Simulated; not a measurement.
## Collinear magnetic orders of CrCl3

Wanted: the moments of CrCl3 and the energy of each order that was tried.

Program: an electronic-structure code. Level of theory: LDA with U = 3.5 eV on Cr d; plane-wave spin-polarised DFT, collinear, default PAW files, self-consistent single point. Results are calculated unless marked as measured.

## Step 1: The starting structure

Symmetry: R-3, No. 148, trigonal system. Conventional cell: a = 5.996 Å, b = 5.996 Å, c = 17.885 Å, α = 90.00°, β = 90.00°, γ = 120.00°. Nearest to Cr lie 6 Cl at 2.35 Å. Cl has 2 Cr at 2.35 Å nearest. Farther neighbours and most contacts between anions are not listed.

As a file:

```cif
data_structure
_symmetry_space_group_name_H-M 'R-3:H'
_symmetry_Int_Tables_number 148
_cell_length_a 5.9961
_cell_length_b 5.9961
_cell_length_c 17.8852
_cell_angle_alpha 90.000
_cell_angle_beta 90.000
_cell_angle_gamma 120.000
_cell_volume 556.88
loop_
_atom_site_label
_atom_site_type_symbol
_atom_site_symmetry_multiplicity
_atom_site_Wyckoff_symbol
_atom_site_fract_x
_atom_site_fract_y
_atom_site_fract_z
_atom_site_occupancy
Cr1 Cr 6 c 0.33333 0.66667 0.33320 1
Cl1 Cl 18 f 0.31069 0.97765 0.25866 1
```

## Step 2: Start 1: ferro ++

The density is converged from the given moments; the state reached depends on that start.

All moments start parallel, the simplest order.

Input file input.yaml:

```yaml
crystal:
  lattice:
    - [2.9980550308, 1.7309278791, 5.9617363935]
    - [-2.9980550308, 1.7309278791, 5.9617363935]
    - [0.0, -3.4618557582, 5.9617363935]
  atoms:
    - { symbol: Cr, position: [0.33346941, 0.33346941, 0.33346941], spin: 3.0 }
    - { symbol: Cr, position: [0.66653059, 0.66653059, 0.66653059], spin: 3.0 }
    - { symbol: Cl, position: [0.7189922, 0.07437532, 0.43065408] }
    - { symbol: Cl, position: [0.92562468, 0.56934592, 0.2810078] }
    - { symbol: Cl, position: [0.07437532, 0.43065408, 0.7189922] }
    - { symbol: Cl, position: [0.56934592, 0.2810078, 0.92562468] }
    - { symbol: Cl, position: [0.2810078, 0.92562468, 0.56934592] }
    - { symbol: Cl, position: [0.43065408, 0.7189922, 0.07437532] }
magnetization:
  spin_polarized: true
kpoints:
  mp_grid: { grid: [6, 6, 6] }
hamiltonian:
  xc: lda
  hubbard:
    sites: [{ species: Cr, l: d, u_eff: 3.5 }]
    projectors: ortho-atomic
scf:
  occupations: { method: fermi_dirac, width: 0.02 }
checkpoint:
  write: ground.run
  compress: false
  write_wavefunctions: false
  write_every: 100000
```

Launch:

```console
$ dft run input.yaml --threads 4 --pin off --max-ram 8192MiB --backend cpu --events-out ev --progress --plain --runs-dir out
```

Numbers of over 12 decimals in the logs are rounded to 6 here.

The log of the run:

```text
Engine: dft, aarch64-unknown-linux-gnu
Pseudopotentials: kind: paw
Pseudopotential: Cr, paw, valence charge 14, recommended cutoff 420 eV (normal), Cr.paw
Pseudopotential: Cl, paw, valence charge 7, recommended cutoff 420 eV (normal), Cl.paw
Functional definition: SPW92
  exchange = slater_x
  correlation = pw_c
Crystal: 8 atoms, lattice volume = 185.628 Å³
Basis set: ecut = 420 eV, 3601 PW (Γ)
Bands: 46, of which v1, the nominal top of the filled ones, is band 35 counted from 1 (34 counted from 0)
Symmetry: 6 space group operations
Space group: R-3 (ITA 148), of the structure as read, at distance tolerance 5.7e-5 Å
Magnetic group: BNS 148.17 (UNI 1247), of the structure as read, at distance tolerance 5.7e-5 Å
k-points: 40 of 216
Non-local potential: Cr, projectors of the file, l = 0: 3, l = 1: 2, l = 2: 3, l = 3: 1
Non-local potential: Cl, projectors of the file, l = 0: 2, l = 1: 2, l = 2: 2
PAW form: soft (Blöchl's): semilocal exchange-correlation on the pseudo side does not see the compensation charge
PAW frozen core: Cr, regenerated for the run's functional, and the local potential with it (the file was generated under x = pbe(κ = 0.804, μ = 0.219515), c = pbe(β = 0.066725))
PAW frozen core: Cl, regenerated for the run's functional, and the local potential with it (the file was generated under x = pbe(κ = 0.804, μ = 0.219515), c = pbe(β = 0.066725))
PAW one-centre angular grid: Cr, 590 points (default); XC on 64 Gauss nodes
PAW one-centre angular grid: Cl, 110 points (default); XC on 64 Gauss nodes
Initial density: superposition of atomic densities (chi_scale 0.1, normalization cell, long waves kept (reshape's long-wave potential 0.17 eV rms))
Starting moments: Σ|m| = 6 μB on 2 of 8 sites
Initial wavefunctions: pseudopotential atomic-orbital guess
Functional: x = slater, c = lda
SCF iter   1: F=—  HF=-12918.122493 eV  |F-HF|=—  |Δ(HF+E_count)|=         —  Δρ=6.86e-2 (↑6.86e-2 ↓4.65e-2)  dr2=4.43e1  dr2_m=5.10e-1  M=6.000 μB ∫|m|=7.693 μB  β_m=1.00  ethr=3.10e-3  ⟨swp⟩=9.4  Hψ=16239  notcnv=0
preconditioner: auto → Resta (q_TF=auto, 2.319 Å⁻¹)  ε∞=5.9  [insulator: Δε(μ)=0.695 eV  Ē_g=9.085 eV  σ=0.020 eV  W_gap=1.00  n_scr=34 (ndim 8)  ℏωp=20.0 eV  f_vac=0.070  D(μ)=0.00/eV (n_scr^D=0)  ε∞_Penn≈5.9]
spin=Collinear: Resta preconditioning applied to the charge; magnetization (m = ρ↑ − ρ↓) channel mixes plain (no charge-response kernel on spin).
SCF iter   2: F=—  HF=-12913.982051 eV  |F-HF|=—  |Δ(HF+E_count)|=    4.14e0  Δρ=3.03e-2 (↑3.03e-2 ↓1.54e-2)  dr2=3.03e0  dr2_m=1.68e-1  M=6.000 μB ∫|m|=7.362 μB  β_m=1.00  ethr=3.10e-3  ⟨swp⟩=3.2  Hψ=8543  notcnv=0  defer=221
SCF iter   3: F=—  HF=-12914.189168 eV  |F-HF|=—  |Δ(HF+E_count)|=   2.07e-1  Δρ=1.33e-2 (↑1.12e-2 ↓1.33e-2)  dr2=1.18e0  dr2_m=1.24e-2  M=6.000 μB ∫|m|=7.467 μB  β_m=1.00  ethr=3.10e-3  ⟨swp⟩=2.4  Hψ=6661  notcnv=0  defer=306
SCF iter   4: F=—  HF=-12914.290217 eV  |F-HF|=—  |Δ(HF+E_count)|=   1.01e-1  Δρ=1.08e-2 (↑1.08e-2 ↓3.27e-3)  dr2=4.11e-1  dr2_m=3.27e-2  M=6.000 μB ∫|m|=7.616 μB  β_m=1.00  ethr=1.68e-3  ⟨swp⟩=2.2  Hψ=6666  notcnv=0  defer=319
SCF iter   5: F=—  HF=-12914.378885 eV  |F-HF|=—  |Δ(HF+E_count)|=   8.87e-2  Δρ=1.10e-2 (↑1.10e-2 ↓2.85e-3)  dr2=4.37e-1  dr2_m=3.21e-2  M=6.000 μB ∫|m|=7.326 μB  β_m=0.30  ethr=5.87e-4  ⟨swp⟩=3.0  Hψ=7634  notcnv=0  defer=319
SCF iter   6: F=—  HF=-12914.432230 eV  |F-HF|=—  |Δ(HF+E_count)|=   5.33e-2  Δρ=4.70e-3 (↑4.70e-3 ↓7.53e-4)  dr2=5.90e-2  dr2_m=8.98e-3  M=6.000 μB ∫|m|=7.324 μB  β_m=1.00  ethr=5.87e-4  ⟨swp⟩=2.1  Hψ=4408  notcnv=0  defer=319
SCF iter   7: F=—  HF=-12914.482903 eV  |F-HF|=—  |Δ(HF+E_count)|=   5.07e-2  Δρ=7.43e-4 (↑7.43e-4 ↓5.63e-4)  dr2=1.49e-3  dr2_m=3.15e-4  M=6.000 μB ∫|m|=7.295 μB  β_m=1.00  ethr=8.43e-5  ⟨swp⟩=2.9  Hψ=6194  notcnv=0  defer=320
SCF iter   8: F=—  HF=-12914.507520 eV  |F-HF|=—  |Δ(HF+E_count)|=   2.46e-2  Δρ=5.99e-4 (↑3.59e-4 ↓5.99e-4)  dr2=1.32e-3  dr2_m=8.28e-5  M=6.000 μB ∫|m|=7.261 μB  β_m=0.30  ethr=2.13e-6  ⟨swp⟩=2.1  Hψ=6746  notcnv=0  defer=320
SCF iter   9: F=—  HF=-12914.521666 eV  |F-HF|=—  |Δ(HF+E_count)|=   1.41e-2  Δρ=1.09e-3 (↑1.09e-3 ↓2.51e-4)  dr2=2.01e-3  dr2_m=7.36e-4  M=6.000 μB ∫|m|=7.218 μB  β_m=0.30  ethr=1.89e-6  ⟨swp⟩=2.5  Hψ=5999  notcnv=0  defer=320
SCF iter  10: F=—  HF=-12914.530129 eV  |F-HF|=—  |Δ(HF+E_count)|=   8.46e-3  Δρ=1.02e-3 (↑1.02e-3 ↓3.44e-4)  dr2=1.32e-3  dr2_m=7.81e-4  M=6.000 μB ∫|m|=7.193 μB  β_m=0.30  ethr=1.89e-6  ⟨swp⟩=2.5  Hψ=5560  notcnv=0  defer=320
[...]
SCF iter  15: F=—  HF=-12914.541195 eV  |F-HF|=—  |Δ(HF+E_count)|=   6.59e-4  Δρ=5.09e-4 (↑5.09e-4 ↓3.81e-4)  dr2=4.85e-5  dr2_m=3.36e-4  M=6.000 μB ∫|m|=7.119 μB  β_m=0.30  ethr=3.47e-9  ⟨swp⟩=2.0  Hψ=6104  notcnv=0  defer=320
Mixer restart at iter 15: flushing history
spin-set hold released at iteration 15 (site moments' squared step at or under half its running peak, from the soft ceiling on): the magnetisation degrees of freedom join the quasi-Newton model from the next iteration; the mixer history was flushed
SCF iter  16: F=—  HF=-12914.541621 eV  |F-HF|=—  |Δ(HF+E_count)|=   4.26e-4  Δρ=4.46e-4 (↑4.46e-4 ↓3.35e-4)  dr2=3.87e-5  dr2_m=2.59e-4  M=6.000 μB ∫|m|=7.110 μB  β_m=0.47  ethr=3.47e-9  ⟨swp⟩=2.5  Hψ=6455  notcnv=0  defer=320
SCF iter  17: F=—  HF=-12914.542358 eV  |F-HF|=—  |Δ(HF+E_count)|=   7.37e-4  Δρ=1.52e-4 (↑1.44e-4 ↓1.52e-4)  dr2=1.16e-6  dr2_m=3.67e-5  M=6.000 μB ∫|m|=7.081 μB  β_m=0.77  ethr=3.47e-9  ⟨swp⟩=3.0  Hψ=8045  notcnv=0  defer=320
SCF iter  18: F=—  HF=-12914.542419 eV  |F-HF|=—  |Δ(HF+E_count)|=   6.13e-5  Δρ=8.89e-5 (↑8.89e-5 ↓8.90e-6)  dr2=1.85e-5  dr2_m=2.96e-6  M=6.000 μB ∫|m|=7.069 μB  β_m=0.65  ethr=1.66e-9  ⟨swp⟩=3.0  Hψ=7311  notcnv=0  defer=320
SCF iter  19: F=—  HF=-12914.542417 eV  |F-HF|=—  |Δ(HF+E_count)|=   2.21e-6  Δρ=2.52e-5 (↑2.52e-5 ↓1.41e-5)  dr2=3.74e-6  dr2_m=6.90e-8  M=6.000 μB ∫|m|=7.068 μB  β_m=0.59  ethr=1.66e-9  ⟨swp⟩=3.3  Hψ=7396  notcnv=0  defer=320
SCF iter  20: F=—  HF=-12914.542417 eV  |F-HF|=—  |Δ(HF+E_count)|=   3.61e-7  Δρ=6.96e-6 (↑6.96e-6 ↓3.93e-6)  dr2=3.13e-7  dr2_m=5.64e-9  M=6.000 μB ∫|m|=7.068 μB  β_m=0.66  ethr=1.66e-9  ⟨swp⟩=2.5  Hψ=5429  notcnv=0  defer=320
iter 21 met the thresholds in force, and the SCF goes on: an eigenvalue changes by 0.07 meV, over its tolerance of 0.06 meV (output.eigenvalues, Limitations)
SCF iter  21: F=-12914.542417 eV  HF=-12914.542417 eV  |F-HF|=6.51e-10  |Δ(HF+E_count)|=   4.30e-8  Δρ=4.11e-7 (↑4.11e-7 ↓3.07e-7)  dr2=1.24e-9  dr2_m=7.89e-11  M=6.000 μB ∫|m|=7.068 μB  β_m=0.83  ethr=1.43e-10  ⟨swp⟩=1.5  Hψ=8057  notcnv=0
SCF iter  22: F=-12914.542417 eV  HF=-12914.542417 eV  |F-HF|=1.27e-11  |Δ(HF+E_count)|=  3.86e-10  Δρ=7.05e-8 (↑7.05e-8 ↓6.53e-8)  dr2=2.54e-11  dr2_m=1.98e-12  M=6.000 μB ∫|m|=7.068 μB  ethr=1.77e-12  ⟨swp⟩=1.0  Hψ=10131  notcnv=0
SCF 1 converged in 22 iterations: F = -12914.542417 eV  dr2 = 2.54e-11
  greatest PAW one-centre occupation: 1.000 electrons in one spin orbital (limit 2), on the Cr atom at site 1 (counted from 0), in its partial waves of l = 0
SCF converged after 22 iterations
an eigenvalue changed by more than its tolerance at an iteration that met the thresholds in force, so the SCF went on 1 time: the last check found none over its tolerance
Magnetization: 6.0000 μB (38.0000 up, 32.0000 down)
Absolute magnetization: 7.0647 μB (∫|ρ↑−ρ↓|, with the PAW one-centre terms)
Spin contamination: 0.1907 ħ² per cell (⟨S²⟩ above its minimum at these occupations)
Per-site moments (μB) at R_I (Å): [(2.815512, 0.969680), (2.815512, 0.969680), (-0.063331, 0.969680), (-0.063331, 0.969680), (-0.063331, 0.969680), (-0.063331, 0.969680), (-0.063331, 0.969680), (-0.063331, 0.969680)]
Free energy (F): -12914.542417 eV
Harris-Foulkes:  -12914.542417 eV  (|F-HF|=1.27e-11)
Internal energy: -12914.542417 eV  (E = F + TS)
E sigma→0 (E₀):  -12914.542417 eV
Fermi energy:    3.889699 eV
--- Per-component energies (eV) ---
  E_band       = -840.793271
  E_kinetic    = 1641.442834
  E_local      = -7057.414877  (includes V_loc(G=0)·N_el)
  E_nonlocal   = 351.646967
  E_hartree    = 2887.775424
  E_xc         = -906.268871
  E_vxc        = -1075.922079  (∫ρ·V_xc dr)
  E_hubbard    = 3.842875  (on-site DFT+U / exact-exchange correction)
  E_vhub       = -8.190069  (the Hubbard potential's part of the band-sum identity)
  E_paw        = -6033.873500  (= ΣΔE_a)
  E_vpaw       = -467.908134  (= ΣTr[D̂ρ^β])
  E_aug_tail   = 0.001318  (compensation charges beyond the density's cutoff)
  E_ewald      = -3803.567786
  E_core_change = 1.873200  (= ΣΔE_core)
  E_smearing   = -0.000000  (= −TS)
  E_closure    = -0.000000  (closes the sum)
  Σ components = -12914.542417   (vs F -12914.542417, Δ=0.00e0)
Occupation matrices written to <dir>
```

Wall time 19 s (4 threads of Arm Neoverse V2, shared host); peak memory 0.95 GiB; 70 s of CPU time.

Site moment by atom:

| atom | site moment (μB) |
| --- | --- |
| Cr1 | 2.82 |
| Cr2 | 2.82 |
| Cl3 | -0.06 |
| Cl4 | -0.06 |
| Cl5 | -0.06 |
| Cl6 | -0.06 |
| Cl7 | -0.06 |
| Cl8 | -0.06 |

The run ends ferromagnetic, with moments up to 2.82 μB.

## Step 3: Run 2 (antiferro +−)

Opposed moments come next; the k mesh has the same density, so that energies compare.

To compare like with like, the orbital state of the lowest run so far is carried over.

Input file input.yaml:

```yaml
crystal:
  lattice:
    - [2.9980550308, 1.7309278791, 5.9617363935]
    - [-2.9980550308, 1.7309278791, 5.9617363935]
    - [0.0, -3.4618557582, 5.9617363935]
  atoms:
    - { symbol: Cr, position: [0.33346941, 0.33346941, 0.33346941], spin: 3.0 }
    - { symbol: Cr, position: [0.66653059, 0.66653059, 0.66653059], spin: -3.0 }
    - { symbol: Cl, position: [0.7189922, 0.07437532, 0.43065408] }
    - { symbol: Cl, position: [0.92562468, 0.56934592, 0.2810078] }
    - { symbol: Cl, position: [0.07437532, 0.43065408, 0.7189922] }
    - { symbol: Cl, position: [0.56934592, 0.2810078, 0.92562468] }
    - { symbol: Cl, position: [0.2810078, 0.92562468, 0.56934592] }
    - { symbol: Cl, position: [0.43065408, 0.7189922, 0.07437532] }
magnetization:
  spin_polarized: true
kpoints:
  mp_grid: { grid: [6, 6, 6] }
hamiltonian:
  xc: lda
  hubbard:
    occupation_matrices:
      a0_more:
        matrix:
          - [0.9874, 0.0, 0.0, 0.0, 0.0]
          - [0.0, 0.6177, 0.0, 0.2606, -0.0004]
          - [0.0, 0.0, 0.6177, -0.0004, -0.2606]
          - [0.0, 0.2606, -0.0004, 0.8054, 0.0]
          - [0.0, -0.0004, -0.2606, 0.0, 0.8054]
      a0_less:
        matrix:
          - [0.0707, 0.0, 0.0, 0.0, 0.0]
          - [0.0, 0.1838, 0.0, -0.0764, 0.0001]
          - [0.0, 0.0, 0.1838, 0.0001, 0.0764]
          - [0.0, -0.0764, 0.0001, 0.1319, 0.0]
          - [0.0, 0.0001, 0.0764, 0.0, 0.1319]
      a1_more:
        matrix:
          - [0.9874, 0.0, 0.0, 0.0, 0.0]
          - [0.0, 0.6177, 0.0, 0.2606, -0.0004]
          - [0.0, 0.0, 0.6177, -0.0004, -0.2606]
          - [0.0, 0.2606, -0.0004, 0.8054, 0.0]
          - [0.0, -0.0004, -0.2606, 0.0, 0.8054]
      a1_less:
        matrix:
          - [0.0707, 0.0, 0.0, 0.0, 0.0]
          - [0.0, 0.1838, 0.0, -0.0764, 0.0001]
          - [0.0, 0.0, 0.1838, 0.0001, 0.0764]
          - [0.0, -0.0764, 0.0001, 0.1319, 0.0]
          - [0.0, 0.0001, 0.0764, 0.0, 0.1319]
    sites:
      - { site: 0, l: d, u_eff: 3.5, starting_ns: [{ spin: up, occupation_matrix: a0_more }, { spin: down, occupation_matrix: a0_less }] }
      - { site: 1, l: d, u_eff: 3.5, starting_ns: [{ spin: up, occupation_matrix: a1_less }, { spin: down, occupation_matrix: a1_more }] }
    projectors: ortho-atomic
scf:
  occupations: { method: fermi_dirac, width: 0.02 }
  lower_state_search: "off"
checkpoint:
  write: ground.run
  compress: false
  write_wavefunctions: false
  write_every: 100000
```

The log of the run:

```text
[...]
Crystal: 8 atoms, lattice volume = 185.628 Å³
Basis set: ecut = 420 eV, 3601 PW (Γ)
Bands: 46, of which v1, the nominal top of the filled ones, is band 35 counted from 1 (34 counted from 0)
Symmetry: 3 space group operations
[...]
k-points: 40 of 216 (time reversal used)
[...]
Starting moments: Σ|m| = 6 μB on 2 of 8 sites
Starting magnetic order: antiferromagnet; an inversion exchanges its spin sublattices: spin-degenerate at every k-point
[...]
SCF iter   1: F=—  HF=-12917.914107 eV  |F-HF|=—  |Δ(HF+E_count)|=         —  Δρ=4.96e-2 (↑4.96e-2 ↓4.96e-2)  dr2=3.30e1  dr2_m=3.82e-1  M=0.000 μB ∫|m|=7.042 μB  β_m=1.00  ethr=3.10e-3  ⟨swp⟩=8.0  Hψ=15606  notcnv=0
[...]
SCF iter   9: F=—  HF=-12914.492040 eV  |F-HF|=—  |Δ(HF+E_count)|=   2.15e-3  Δρ=2.33e-4 (↑2.33e-4 ↓2.33e-4)  dr2=1.73e-4  dr2_m=5.54e-5  M=0.000 μB ∫|m|=6.924 μB  β_m=0.30  ethr=9.79e-7  ⟨swp⟩=2.3  Hψ=5770  notcnv=0  defer=320
[...]
spin-set hold released at iteration 9 (site moments contracting): the magnetisation degrees of freedom join the quasi-Newton model from the next iteration; the mixer history was flushed
SCF iter  10: F=—  HF=-12914.493078 eV  |F-HF|=—  |Δ(HF+E_count)|=   1.04e-3  Δρ=1.36e-4 (↑1.36e-4 ↓1.36e-4)  dr2=3.16e-5  dr2_m=2.38e-5  M=0.000 μB ∫|m|=6.923 μB  β_m=0.63  ethr=2.46e-7  ⟨swp⟩=2.0  Hψ=5040  notcnv=0  defer=320
[...]
SCF iter  15: F=-12914.494241 eV  HF=-12914.494241 eV  |F-HF|=2.29e-9  |Δ(HF+E_count)|=   1.34e-8  Δρ=6.04e-7 (↑6.04e-7 ↓5.78e-7)  dr2=6.55e-9  dr2_m=8.39e-11  M=0.000 μB ∫|m|=6.907 μB  ethr=1.43e-10  ⟨swp⟩=2.0  Hψ=6800  notcnv=0
SCF 1 converged in 15 iterations: F = -12914.494241 eV  dr2 = 6.55e-9
[...]
SCF converged after 15 iterations
Magnetization: 0.0000 μB (35.0000 up, 35.0000 down)
Absolute magnetization: 6.9011 μB (∫|ρ↑−ρ↓|, with the PAW one-centre terms)
[...]
Per-site moments (μB) at R_I (Å): [(2.782641, 0.969680), (-2.782640, 0.969680), (7.292797218739182e-5, 0.969680), (-7.296631507420572e-5, 0.969680), (7.292797218717349e-5, 0.969680), (-7.296631507428653e-5, 0.969680), (-7.296631507414251e-5, 0.969680), (7.292797218738031e-5, 0.969680)]
Free energy (F): -12914.494241 eV
[...]
Internal energy: -12914.494241 eV  (E = F + TS)
E sigma→0 (E₀):  -12914.494241 eV
Fermi energy:    3.844787 eV
[...]
--- Specified on-site occupations, and those of the state reported ---
  electrons in the specified blocks: 9.0714 specified, 9.0732 found
  site 1 (l=d) ↓: largest change of an orbital's occupation 0.0094; electrons 3.8336 specified, 3.8176 found; spectral distance 0.0128
  site 0 (l=d) ↑: largest change of an orbital's occupation 0.0094; electrons 3.8336 specified, 3.8176 found; spectral distance 0.0128
[...]
Occupation matrices written to <dir>
```

It took 19 s on 4 threads; peak memory 0.87 GiB.

Site moment by atom:

```
atom  site moment (μB)
 Cr1              2.78
 Cr2             -2.78
 Cl3              0.00
 Cl4              0.00
 Cl5              0.00
 Cl6              0.00
 Cl7              0.00
 Cl8              0.00
```

The run ends antiferromagnetic, with moments up to 2.78 μB, 6.02 meV an atom above the first run in free energy.

(Continued in part 2 of 2.)

[Logs and program files are shortened in this print: banners, set-up blocks, solver, clock and traceback lines can be left out without a mark of their own.]

[Logs are printed without paths, hosts, clocks, repeated set-up lines and the standing remarks that a program may print on its own settings, such as how far it seeks lower states.]

[Hosts, paths, dates, database ids (printed as entryN), source tags and the programs' standing remarks are cut or masked in the printed files.]

[Where a cell is said to come from a database of computed structures, the database is the Materials Project.]
